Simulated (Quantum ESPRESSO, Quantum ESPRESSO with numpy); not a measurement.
## RbH: |S| of electrons against n = N_ionised, fitted and tested on a withheld row

The database entry behind the starting cell differs from later determinations by our own check (0.1 to 0.3 % short, probably kX units), so it need not match the best structure at ambient conditions.

System: RbH, 1 Rb and 1 H in the cell, space group Fm-3m. Cell as run: a = 4.091, b = 4.091, c = 4.091 Å, angles 60.0, 60.0, 60.0°, 2 atoms. From the study “RbH: polar coupling, polarons and model mobilities”.

Method: DFT LDA, scalar-relativistic, plane waves, PseudoDojo norm-conserving pseudopotentials (Quantum ESPRESSO 7.5). Settings shared by all rows: cutoff 74 Ry, fixed occupations. The relaxation-time mobilities include in-scattering, computed again from the inputs after a first pass without it. The continuum model cannot tell whether a carrier traps itself on a few atoms, as holes do in many halides and oxides. Two models stand side by side: the polaron model dresses the carrier and counts polar modes alone, while the relaxation-time model keeps the bare mass and adds acoustic and impurity scattering, so their mobilities need not agree. Hellwarth's formula also reads low where kT is well under the phonon energy, by about 3kT/2ħω. These are closed-form models on parabolic, isotropic bands, good for trends.

Parabolic valleys; elastic rates added, polar scattering with in-scattering (Rode's ladder).

Results; the value marked ? is withheld:

```tsv
n = N_ionised (cm⁻³)	|S| of electrons (μV/K)
1.000e15	1070
1.000e16	874
1.000e17	683
1.000e18	?
1.000e19	294
1.000e20	105
```

Choose a law, fit it, and give the withheld |S| of electrons (n = N_ionised = 1.000e18 cm⁻³).

**Law.** For a non-degenerate semiconductor the Seebeck coefficient moves by (k/e) ln 10 = 198 μV/K for each decade of carriers, a straight line in log10 n. Only rows with |S| over 200 μV/K (a picked bound, near the onset of degeneracy) and past any maximum of |S| are used. In symbols, S = c0 + c1 log10 n, with |S| of electrons in μV/K.

**Fit.** Least squares on 4 rows: the means are 16.75 for log10 n and 730.25 for the value; the sums about the means are Sxx = 8.75 and Sxy = -1695.75. So c1 = Sxy/Sxx = -193.8 and c0 = 730.25 − c1 × 16.75 = 3976.4.

```tsv
n = N_ionised (cm⁻³)	log10 n	computed	fit	computed − fit
1.000e15	15	1070	1069.4	0.6
1.000e16	16	874	875.6	-1.6
1.000e17	17	683	681.8	1.2
1.000e19	19	294	294.2	-0.2
```

The slope is -194 μV/K a decade, 98 % of the non-degenerate 198.

**Prediction.** At n = N_ionised = 1.000e18 cm⁻³, log10 n = 18, so the law predicts 488.0 μV/K. The computed value is 496 μV/K, 8.0 above the prediction (1.6 % of it). The row lies between fitted rows, so this is an interpolation. The miss is 7.6 times the rms residual of the fit, 1.0.

Measured cost of this study's runs, whether or not they are used above (LDA, RbH, 2 atoms, cutoff 74 Ry), on shared hosts:

| program | run | k-mesh | dense mesh | hardware | runs | wall time |
| --- | --- | --- | --- | --- | --- | --- |
| Quantum ESPRESSO's pw.x | SCF | 6×6×6 | – | 4 MPI ranks of Arm Neoverse V1 | 8 | 2.6 to 5.2 s each |
| Quantum ESPRESSO's pw.x | cell relaxation | 6×6×6 | – | 4 MPI ranks of Arm Neoverse V1 | 1 | 20 s |
| Quantum ESPRESSO's pw.x | states at fixed density | 20×20×20 | 20×20×20 | 4 MPI ranks of Arm Neoverse V1 | 1 | 41 s |
| Quantum ESPRESSO's pw.x | bands at fixed density | – | – | 4 MPI ranks of Arm Neoverse V1 | 8 | 1.7 to 18 s each |
| Quantum ESPRESSO's ph.x | phonons by linear response | 6×6×6 | – | 4 MPI ranks of Arm Neoverse V1 | 1 | 34 s |
| Quantum ESPRESSO's dynmat.x | zone-centre modes, IR and Raman | 6×6×6 | – | 1 thread of Arm Neoverse V1 | 2 | 0.46 to 0.47 s each |

Each time is that of one step. Some steps read the files of earlier runs, which need not all be listed here.

[Launcher and loader lines and one remark on files are left out of these logs.]

[Logs are printed without paths, hosts, clocks, repeated set-up lines and the standing remarks that a program may print on its own settings, such as how far it seeks lower states.]

[Hosts, paths, dates, database ids (printed as entryN), source tags and the programs' standing remarks are cut or masked in the printed files.]
